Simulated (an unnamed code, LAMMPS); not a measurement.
**Amorphous carbon (174 atoms): support functions against a reference**

Wanted: errors and times of a linear-scaling basis for amorphous carbon (174 atoms). A setting counts as converged where the r.m.s. difference of forces stays under 1 % of the r.m.s. force.

Method: Kohn-Sham DFT, PBE, PAW (set soft_2), plane waves, in the unnamed code.

## Step 1: Starting point

The cell holds 174 atoms: 174 C. Its edges and angles: a = 11.515 Å, b = 11.515 Å, c = 11.515 Å, α = 90.0°, β = 90.0°, γ = 90.0°. 174 atoms (174 C) placed at random at 2.27 g/cm³, melted at 5500 K for 10 ps at fixed volume with the Tersoff potential (Tersoff, Phys. Rev. B 39, 5566 (1989)). Quenched from 5500 K to 100 K at 120 K/ps and fixed volume, held 5 ps.

Before any run, some limits are plain. The quench rate of 120 K/ps is many orders above laboratory rates, so the cell is likely richer in defects and strain than a real sample. The starting topology of bonds comes from the classical model, and needn't be the one that DFT or experiment would give. The Brillouin zone is sampled at Γ only, in a cell whose shortest periodic width is 12 Å.

## Step 2: The classical run that made the cell

A classical potential makes the cell.

This step: classical MD, Tersoff potential (Tersoff, Phys. Rev. B 39, 5566 (1989)) (LAMMPS 22 Jul 2025 - Update 4).

in.lmp reads:

```
# melt-quench of C174
units metal
atom_style atomic
boundary p p p
region box block 0 11.5149 0 11.5149 0 11.5149
create_box 1 box
mass 1 12.0110   # C
create_atoms 1 random 174 231578 NULL overlap 1.49 maxtry 2000
pair_style tersoff
pair_coeff * * SiCGe.tersoff C
neigh_modify delay 0 every 1 check yes
thermo_style custom step time temp pe press density
thermo_modify norm yes
timestep 0.0005
thermo 100
min_style cg
minimize 1e-4 1e-4 200 2000
reset_timestep 0
velocity all create 5500 231579 mom yes dist gaussian
fix lim all nve/limit 0.05
fix lan all langevin 5500 5500 0.05 231580 zero yes
thermo 500
run 1000 post no
unfix lim
unfix lan
thermo 3333
fix md all nvt temp 5500 5500 0.05
run 20000 post no
unfix md
thermo 9000
fix md all nvt temp 5500 100 0.05
run 90000 post no
unfix md
thermo 5000
fix md all nvt temp 100 100 0.05
run 10000 post no
unfix md
write_dump all custom glass.dump id type xs ys zs modify sort id
```

On the command line:

```
$ lmp -in in.lmp -log none -nocite
```

What it wrote:

```text
LAMMPS (22 Jul 2025 - Update 4)
Created orthogonal box = (0 0 0) to (11.5149 11.5149 11.5149)
Created 174 atoms
   Step          Time           Temp          PotEng         Press         Density
         0   0              0             -2.8341828     -202260.32      2.2729871
        49   0.0245         0             -5.5830502     -42517.75       2.2729871
Minimization stats:
  Stopping criterion = energy tolerance
  Energy initial, next-to-last, final =
      -2.8341827719408  -5.58263498359321  -5.58305015590964
  Force two-norm initial, final = 142.18917 22.625265
  Iterations, force evaluations = 49 80
   Step          Time           Temp          PotEng         Press         Density
         0   0              5500          -5.5830502      43524.551      2.2729871
       500   0.25           5777.8247     -5.5587886      31587.764      2.2729871
      1000   0.5            5366.3239     -5.7200869      73701.161      2.2729871
   Step          Time           Temp          PotEng         Press         Density
      1000   0.5            5366.3239     -5.7200869      73701.161      2.2729871
      3333   1.6665         5186.2478     -5.9999259      59083.565      2.2729871
      6666   3.333          5848.8842     -6.0022966      21064.912      2.2729871
      9999   4.9995         5465.953      -5.993835       63022.299      2.2729871
     13332   6.666          5172.6817     -5.8965654      32210.418      2.2729871
     16665   8.3325         5686.3879     -5.964321      -2777.5597      2.2729871
     19998   9.999          5402.5029     -5.9749666      99244.942      2.2729871
[... 1 line left out ...]
   Step          Time           Temp          PotEng         Press         Density
[... 12 lines left out ...]
   Step          Time           Temp          PotEng         Press         Density
    111000   55.5           103.79601     -6.9242737     -120222.25      2.2729871
    115000   57.5           92.204345     -6.9255467     -117812.1       2.2729871
    120000   60             95.689227     -6.9251524     -112932.8       2.2729871
    121000   60.5           109.17066     -6.9243167     -119144.92      2.2729871
```

## Step 3: Plane-wave single point

This run is the reference for what follows, at a cutoff of 420 eV.

input.yaml reads:

```yaml
crystal:
  lattice:
    - [11.5149, 0.0, 0.0]
    - [0.0, 11.5149, 0.0]
    - [0.0, 0.0, 11.5149]
  atoms:
    - { symbol: C, position: [0.03825, 0.2873, 0.35423] }
    - { symbol: C, position: [0.77228, 0.37355, 0.91708] }
    - { symbol: C, position: [0.18568, 0.97154, 0.70795] }
    - { symbol: C, position: [0.51714, 0.11799, 0.1588] }
    - { symbol: C, position: [0.23988, 0.2574, 0.46292] }
    - { symbol: C, position: [0.31313, 0.74076, 0.5331] }
    - { symbol: C, position: [0.70695, 0.29265, 0.38454] }
    - { symbol: C, position: [0.862, 0.30088, 0.73865] }
    - { symbol: C, position: [0.5802, 0.52504, 0.48449] }
    - { symbol: C, position: [0.24346, 0.38803, 0.01488] }
    - { symbol: C, position: [0.71734, 0.83466, 0.14802] }
    - { symbol: C, position: [0.13667, 0.93402, 0.96761] }
    - { symbol: C, position: [0.1287, 0.18466, 0.18738] }
    - { symbol: C, position: [0.05286, 0.64746, 0.21573] }
    - { symbol: C, position: [0.95299, 0.44817, 0.09704] }
    - { symbol: C, position: [0.4499, 0.51894, 0.72518] }
    - { symbol: C, position: [0.49197, 0.24038, 0.62866] }
    - { symbol: C, position: [0.9161, 0.85733, 0.783] }
    - { symbol: C, position: [0.00395, 0.11814, 0.95227] }
    - { symbol: C, position: [0.35916, 0.63058, 0.46299] }
    - { symbol: C, position: [0.79296, 0.5938, 0.39255] }
    - { symbol: C, position: [0.6379, 0.56424, 0.18086] }
    - { symbol: C, position: [0.65594, 0.00038, 0.53751] }
    - { symbol: C, position: [0.3983, 0.32682, 0.60376] }
    - { symbol: C, position: [0.46642, 0.64919, 0.73765] }
    - { symbol: C, position: [0.78882, 0.01768, 0.84031] }
    - { symbol: C, position: [0.41817, 0.46435, 0.61266] }
    - { symbol: C, position: [0.28267, 0.93599, 0.79459] }
    - { symbol: C, position: [0.12334, 0.07983, 0.25056] }
    - { symbol: C, position: [0.11779, 0.58375, 0.31106] }
    - { symbol: C, position: [0.94476, 0.76471, 0.3893] }
    - { symbol: C, position: [0.28131, 0.27647, 0.58258] }
    [... 136 atom lines left out ...]
    - { symbol: C, position: [0.97209, 0.66405, 0.83774] }
    - { symbol: C, position: [0.83525, 0.57311, 0.26825] }
    - { symbol: C, position: [0.88137, 0.13975, 0.99742] }
    - { symbol: C, position: [0.17613, 0.0782, 0.36865] }
    - { symbol: C, position: [0.81414, 0.89521, 0.84867] }
    - { symbol: C, position: [0.19888, 0.73934, 0.60118] }
kpoints:
  mp_grid: { grid: [1, 1, 1] }
hamiltonian:
  xc: pbe
scf:
  occupations: { method: gaussian, width: 0.05 }
output:
  forces: true
  stress: true
  populations: true
  dos:
    method: { smearing: { sigma: 0.1 } }
    de: 0.1
    projected: { site_lists: { C: [C] } }
  eigenvalues: true
  write_density: true
  write_potential: true
  volumetric_format: npy
```

On the command line:

```
$ dft run input.yaml --threads 4 --pin off --max-ram 8192MiB --backend cpu --events-out ev --progress --plain --runs-dir out
```

What it wrote:

```text
Engine: dft, aarch64-unknown-linux-gnu
Pseudopotentials: kind: paw
Pseudopotential: C, paw, valence charge 4, recommended cutoff 420 eV (normal), C.paw
[... 5 lines on functional and potentials left out ...]
Crystal: 174 atoms, lattice volume = 1526.794 Å³
Basis set: ecut = 420 eV, 29855 PW (Γ), exchange–correlation on 160×160×160 points (8 copies of the dense FFT grid, shifted against one another)
Bands: 522, of which v1, the nominal top of the filled ones, is band 348 counted from 1 (347 counted from 0)
Symmetry: 1 space group operations
Space group: P1 (ITA 1), of the structure as read, at distance tolerance 1.2e-4 Å
k-points: 1
[... 3 lines on functional and potentials left out ...]
Initial density: superposition of atomic densities (neutral atoms: chi_scale 0, normalization atom), corrected by the library's trained network
Initial wavefunctions: pseudopotential atomic-orbital guess
Functional: x = pbe(κ = 0.804, μ = 0.219515), c = pbe(β = 0.066725)
SCF iter   1: F=—  HF=-43476.751182 eV  |F-HF|=—  |Δ(HF+E_count)|=         —  Δρ=1.61e-2  dr2=8.48e0  ethr=1.77e-3  ⟨swp⟩=5.0  Hψ=2108  notcnv=0  defer=130
preconditioner: auto → LDOS  [metal: Δε(μ)=0.019 eV  Ē_g=13.517 eV  σ=0.050 eV  W_gap=0.21  n_scr=364 (ndim 8)  ℏωp=25.1 eV  f_vac=0.029  D(μ)=63.47/eV (n_scr^D=514)  β→1.0]
SCF iter   2: F=—  HF=-43475.970634 eV  |F-HF|=—  |Δ(HF+E_count)|=   7.81e-1  Δρ=7.30e-3  dr2=1.13e0  ethr=1.22e-3  ⟨swp⟩=3.0  Hψ=819  notcnv=0  defer=159
SCF iter   3: F=—  HF=-43475.849299 eV  |F-HF|=—  |Δ(HF+E_count)|=   1.21e-1  Δρ=3.00e-3  dr2=2.83e-1  ethr=1.62e-4  ⟨swp⟩=2.0  Hψ=635  notcnv=0  defer=159
SCF iter   4: F=—  HF=-43475.825865 eV  |F-HF|=—  |Δ(HF+E_count)|=   2.34e-2  Δρ=1.37e-3  dr2=6.11e-2  ethr=4.07e-5  ⟨swp⟩=2.0  Hψ=438  notcnv=0  defer=159
SCF iter   5: F=—  HF=-43475.820924 eV  |F-HF|=—  |Δ(HF+E_count)|=   4.94e-3  Δρ=6.50e-4  dr2=1.17e-2  ethr=8.78e-6  ⟨swp⟩=2.0  Hψ=416  notcnv=0  defer=159
SCF iter   6: F=—  HF=-43475.819900 eV  |F-HF|=—  |Δ(HF+E_count)|=   1.02e-3  Δρ=2.86e-4  dr2=2.22e-3  ethr=1.68e-6  ⟨swp⟩=2.0  Hψ=598  notcnv=0  defer=159
SCF iter   7: F=—  HF=-43475.819713 eV  |F-HF|=—  |Δ(HF+E_count)|=   1.86e-4  Δρ=1.27e-4  dr2=3.93e-4  ethr=3.19e-7  ⟨swp⟩=2.0  Hψ=603  notcnv=0  defer=159
SCF iter   8: F=—  HF=-43475.819712 eV  |F-HF|=—  |Δ(HF+E_count)|=   1.51e-6  Δρ=6.04e-5  dr2=9.64e-5  ethr=5.65e-8  ⟨swp⟩=3.0  Hψ=701  notcnv=0  defer=159
SCF iter   9: F=—  HF=-43475.820099 eV  |F-HF|=—  |Δ(HF+E_count)|=   3.87e-4  Δρ=3.35e-5  dr2=3.03e-5  ethr=1.38e-8  ⟨swp⟩=1.0  Hψ=522  notcnv=0  defer=159
SCF iter  10: F=—  HF=-43475.820097 eV  |F-HF|=—  |Δ(HF+E_count)|=   2.17e-6  Δρ=1.70e-5  dr2=8.32e-6  ethr=4.35e-9  ⟨swp⟩=2.0  Hψ=601  notcnv=0  defer=159
SCF iter  11: F=—  HF=-43475.820096 eV  |F-HF|=—  |Δ(HF+E_count)|=   5.09e-7  Δρ=8.41e-6  dr2=1.78e-6  ethr=1.19e-9  ⟨swp⟩=2.0  Hψ=602  notcnv=0  defer=159
SCF iter  12: F=—  HF=-43475.820096 eV  |F-HF|=—  |Δ(HF+E_count)|=   1.11e-7  Δρ=4.49e-6  dr2=4.82e-7  ethr=2.55e-10  ⟨swp⟩=2.0  Hψ=657  notcnv=0  defer=159
SCF iter  13: F=—  HF=-43475.820096 eV  |F-HF|=—  |Δ(HF+E_count)|=   2.51e-8  Δρ=2.66e-6  dr2=1.70e-7  ethr=6.92e-11  ⟨swp⟩=2.0  Hψ=409  notcnv=0  defer=159
SCF iter  14: F=-43475.820096 eV  HF=-43475.820096 eV  |F-HF|=5.22e-8  |Δ(HF+E_count)|=   1.16e-8  Δρ=1.56e-6  dr2=6.42e-8  ethr=1.44e-11  ⟨swp⟩=26.0  Hψ=4508  notcnv=0
SCF 1 converged in 14 iterations: F = -43475.820096 eV  dr2 = 6.42e-8
  greatest PAW one-centre occupation: 0.695 electrons in one spin orbital (limit 2), on the C atom at site 40 (counted from 0), in its partial waves of l = 0
SCF converged after 14 iterations
Free energy (F): -43475.820096 eV
Harris-Foulkes:  -43475.820096 eV  (|F-HF|=5.22e-8)
Internal energy: -43475.724763 eV  (E = F + TS)
E sigma→0 (E₀):  -43475.772430 eV
Entropy (-TS):   -0.095333 eV (-0.548 meV/atom)
Fermi energy:    7.039198 eV
--- Per-component energies (eV) ---
  E_band       = -929.720090
  E_kinetic    = 15196.122607
  E_local      = -24456.042009  (includes V_loc(G=0)·N_el)
  E_nonlocal   = 4633.353691
  E_hartree    = 7450.119528
  E_xc         = -8177.168170
  E_vxc        = -10117.783265  (∫ρ·V_xc dr)
  E_paw        = -17206.586368  (= ΣΔE_a)
  E_vpaw       = -1085.613551  (= ΣTr[D̂ρ^β])
  E_aug_tail   = 0.001217  (compensation charges beyond the density's cutoff)
  E_ewald      = -20915.525259
  E_smearing   = -0.095333  (= −TS)
  E_closure    = 0.000000  (closes the sum)
  Σ components = -43475.820096   (vs F -43475.820096, Δ=0.00e0)
--- Forces (eV/Å), atoms counted from 1 ---
  atom   1  C      1.24296454     0.72602039     1.56860040
  atom   2  C      1.35478285    -1.33555035    -1.43040098
  atom   3  C      0.92324926    -0.04905947     0.12219798
  atom   4  C     -2.33950587     0.86954928    -1.87959579
  atom   5  C     -2.12696378     2.41153961    -0.98972433
  atom   6  C     -1.24149513     0.20238727    -1.64855721
  atom   7  C      0.03291480    -0.46087516    -0.25207657
  atom   8  C     -1.99727812    -0.28505465     1.50782144
  atom   9  C     -0.77908321     1.31442067    -2.29580396
  atom  10  C      0.43381166    -0.16835533     1.47882749
  atom  11  C     -1.23610409    -1.75026239     1.57025444
  atom  12  C      0.40978831    -0.21718978    -0.25250294
  atom  13  C      0.50023565    -0.77370383    -2.25057217
  atom  14  C     -0.59741653    -0.87446670     0.08599881
[...]
atom 173  C     -2.18201168    -0.87653172     1.01533133
  atom 174  C      1.14685656    -1.16301317    -0.30926608
  max |Σ_I F_I| component: 5.11e-5 eV/Å
--- Stress (GPa, compression-positive) ---
      -23.136360      -0.458624      -1.002451
       -0.458624     -18.667743       2.537497
       -1.002451       2.537496     -21.544512
  P = ⅓ Tr σ = -21.1162 GPa (-211.162 kbar)
--- Band table (eV) ---
  k-point 0: bands = ["-12.7463", "-11.9670", "-11.9040", "-11.6743", [... 506 levels ...], "16.0261", "16.0619", "16.0823", "16.1231", "16.1445", "16.1774", "16.2387", "16.2766", "16.2856", "16.3095", "16.3870", "16.3952"]
--- Löwdin populations: 174 sites ---
  site symbol       q [e]
     0      C      3.9302
     1      C      3.9092
     2      C      3.9926
[...]
173      C      3.9861
  spilling = 0.007689 (of n_electrons = 696.000000)
```

Run time: 48 s. Hardware: 4 threads of Arm Neoverse V2, shared host; peak memory 2.2 GiB; 3.1 min of CPU time.

Read from the output:

* free energy: -43475.8201 eV
* free energy per atom: -249.8610 eV/atom
* SCF cycles: 14
* pressure: -21.12 GPa
* r.m.s. force component: 1.421 eV/Å
* longest force: 5.439 eV/Å
* Fermi energy: 7.039 eV
* levels partly filled by over 2 per cent: 5
* spilling of the projection: 0.007689

The r.m.s. force component of 1.4 eV/Å sets the scale for the differences below.

## Step 4: Support functions low

With localised support functions most steps grow linearly with size, though the diagonalisation grows faster unless the density matrix is cut; this run measures error and cost at this size.

This step: Kohn-Sham DFT, PBE, PAW (set soft_2), localised support functions (low) (unnamed code).

input.yaml, the sections that differ from step 3:

```yaml
scf:
  occupations: { method: gaussian, width: 0.05 }
  eigensolver: { kind: { support_functions: { accuracy: low } } }
  max_iter: 150
output:
  forces: true
  eigenvalues: true
# crystal, kpoints, hamiltonian: as in step 3
```

What it wrote:

```text
Warning: scf.eigensolver.kind.support_functions: disabling space-group detection — the functions' gradient is summed over unrotated k-points, so no spatial operation reduces the k-mesh or symmetrises the density; time reversal is kept, so that k and −k are solved as one point where they differ and the mesh holds both, and exact exchange and, on two spinor components, a DFT+U term hold to it where the run has them: [...]
settings of this run that can trade accuracy for cost: scf.eigensolver.kind.support_functions; scf.eigensolver.kind.support_functions.accuracy: low [...]
[...]
Crystal: 174 atoms, lattice volume = 1526.794 Å³
Basis set: ecut = 420 eV, 29855 PW (Γ), exchange–correlation on 160×160×160 points (8 copies of the dense FFT grid, shifted against one another)
Bands: 418, of which v1, the nominal top of the filled ones, is band 348 counted from 1 (347 counted from 0)
Symmetry: 1 space group operations
k-points: 1
[...]
SCF iter   1: F=—  HF=-43470.892264 eV  |F-HF|=—  |Δ(HF+E_count)|=         —  Δρ=9.22e-2  dr2=1.35e2  ethr=1.00e-1
[...]
SCF iter  15: F=—  HF=-43476.411928 eV  |F-HF|=—  |Δ(HF+E_count)|=   1.06e-3  Δρ=3.91e-5  dr2=6.17e-5  ethr=2.49e-8  κ⁻¹=1.5e-3(r=7)
SCF iter  16: F=-43476.412826 eV  HF=-43476.412843 eV  |F-HF|=1.67e-5  |Δ(HF+E_count)|=   9.15e-4  Δρ=2.68e-5  dr2=3.08e-5  ethr=8.87e-9
SCF 1 converged in 16 iterations: F = -43476.431234 eV  dr2 = 3.08e-5
[...]
SCF converged after 16 iterations
Stability not checked: this state was not tested for a lower state beside it, because the mixer in use, unlike msr1, does not test its closes by its own steps (another_mixer; see scf.mixing.algorithm and scf.lower_state_search)
Free energy (F): -43476.431234 eV
[...]
Internal energy: -43476.336103 eV  (E = F + TS)
E sigma→0 (E₀):  -43476.383668 eV
Entropy (-TS):   -0.095131 eV (-0.547 meV/atom)
Fermi energy:    7.038491 eV
[...]
Σ components = -43476.431234   (vs F -43476.431234, Δ=0.00e0)
--- Forces (eV/Å), atoms counted from 1 ---
  atom   1  C      1.24364332     0.72646751     1.56720492
  atom   2  C      1.35502200    -1.33476593    -1.43171522
  atom   3  C      0.92322359    -0.04865477     0.12218315
  atom   4  C     -2.33995779     0.86978331    -1.87953763
[...]
atom 174  C      1.14595817    -1.16321752    -0.30842616
  max |Σ_I F_I| component: 7.99e-3 eV/Å
--- Band table (eV) ---
[...]
```

The job ended after 2.3 min (4 threads; peak memory 3.6 GiB).

The program notes that the band table was not solved further than the SCF left it and it switched symmetry off.

Keys that differ from the reference: support_functions.accuracy = "low" and scf.max_iter = 150.

Forces differ from the reference by 1.0 meV/Å r.m.s., 0.071 % of their size, well within a tolerance of 1 %; the energy by -3.5 meV/atom. It took roughly 2.9 times the reference's time (one timing each, with unlike analyses asked), in 16 cycles against 14.

## Step 5: Support functions medium

With localised support functions most steps grow linearly with size, though the diagonalisation grows faster unless the density matrix is cut; this run measures error and cost at this size.

This step: Kohn-Sham DFT, PBE, PAW (set soft_2), localised support functions (medium) (unnamed code).

input.yaml, the sections that differ from step 4:

```yaml
scf:
  occupations: { method: gaussian, width: 0.05 }
  eigensolver: { kind: { support_functions: { accuracy: medium } } }
  max_iter: 150
# crystal, kpoints, hamiltonian, output: as in step 4
```

What it wrote:

```text
[...]
Crystal: 174 atoms, lattice volume = 1526.794 Å³
Basis set: ecut = 420 eV, 29855 PW (Γ), exchange–correlation on 160×160×160 points (8 copies of the dense FFT grid, shifted against one another)
Bands: 418, of which v1, the nominal top of the filled ones, is band 348 counted from 1 (347 counted from 0)
Symmetry: 1 space group operations
k-points: 1
[...]
SCF iter   1: F=—  HF=-43470.885961 eV  |F-HF|=—  |Δ(HF+E_count)|=         —  Δρ=9.22e-2  dr2=1.35e2  ethr=1.00e-1
[...]
SCF iter  18: F=—  HF=-43476.413742 eV  |F-HF|=—  |Δ(HF+E_count)|=   1.29e-6  Δρ=1.07e-5  dr2=5.51e-6  ethr=1.74e-9  κ⁻¹=1.9e-3(r=7)
SCF iter  19: F=-43476.413741 eV  HF=-43476.413743 eV  |F-HF|=1.34e-6  |Δ(HF+E_count)|=   8.26e-7  Δρ=6.65e-6  dr2=2.49e-6  ethr=7.92e-10
SCF 1 converged in 19 iterations: F = -43476.431222 eV  dr2 = 2.49e-6
[...]
SCF converged after 19 iterations
[...]
Free energy (F): -43476.431222 eV
[...]
Internal energy: -43476.336067 eV  (E = F + TS)
E sigma→0 (E₀):  -43476.383644 eV
Entropy (-TS):   -0.095155 eV (-0.547 meV/atom)
Fermi energy:    7.038566 eV
[...]
Σ components = -43476.431222   (vs F -43476.431222, Δ=0.00e0)
--- Forces (eV/Å), atoms counted from 1 ---
  atom   1  C      1.24374671     0.72647171     1.56743111
  atom   2  C      1.35471899    -1.33508073    -1.43158404
  atom   3  C      0.92306521    -0.04871282     0.12205418
  atom   4  C     -2.33994564     0.86989003    -1.87965423
[...]
atom 174  C      1.14607747    -1.16307749    -0.30872505
  max |Σ_I F_I| component: 6.89e-3 eV/Å
--- Band table (eV) ---
[...]
```

The job ended after 2.5 min (4 threads; peak memory 3.6 GiB; 9.8 min of CPU time).

Keys that differ from the reference: support_functions.accuracy = "medium" and scf.max_iter = 150.

Forces differ from the reference by 0.97 meV/Å r.m.s., 0.069 % of their size, well within a tolerance of 1 %; the energy by -3.5 meV/atom. It took roughly 3.1 times the reference's time (one timing each, with unlike analyses asked), in 19 cycles against 14.

[end of part 1 of 2]

[Long decimals in the printed logs are rounded to 6 places.]

[Logs are printed without paths, hosts, clocks, repeated set-up lines and the standing remarks that a program may print on its own settings, such as how far it seeks lower states.]

[Hosts, paths, dates, database ids (printed as entryN), source tags and the programs' standing remarks are cut or masked in the printed files.]
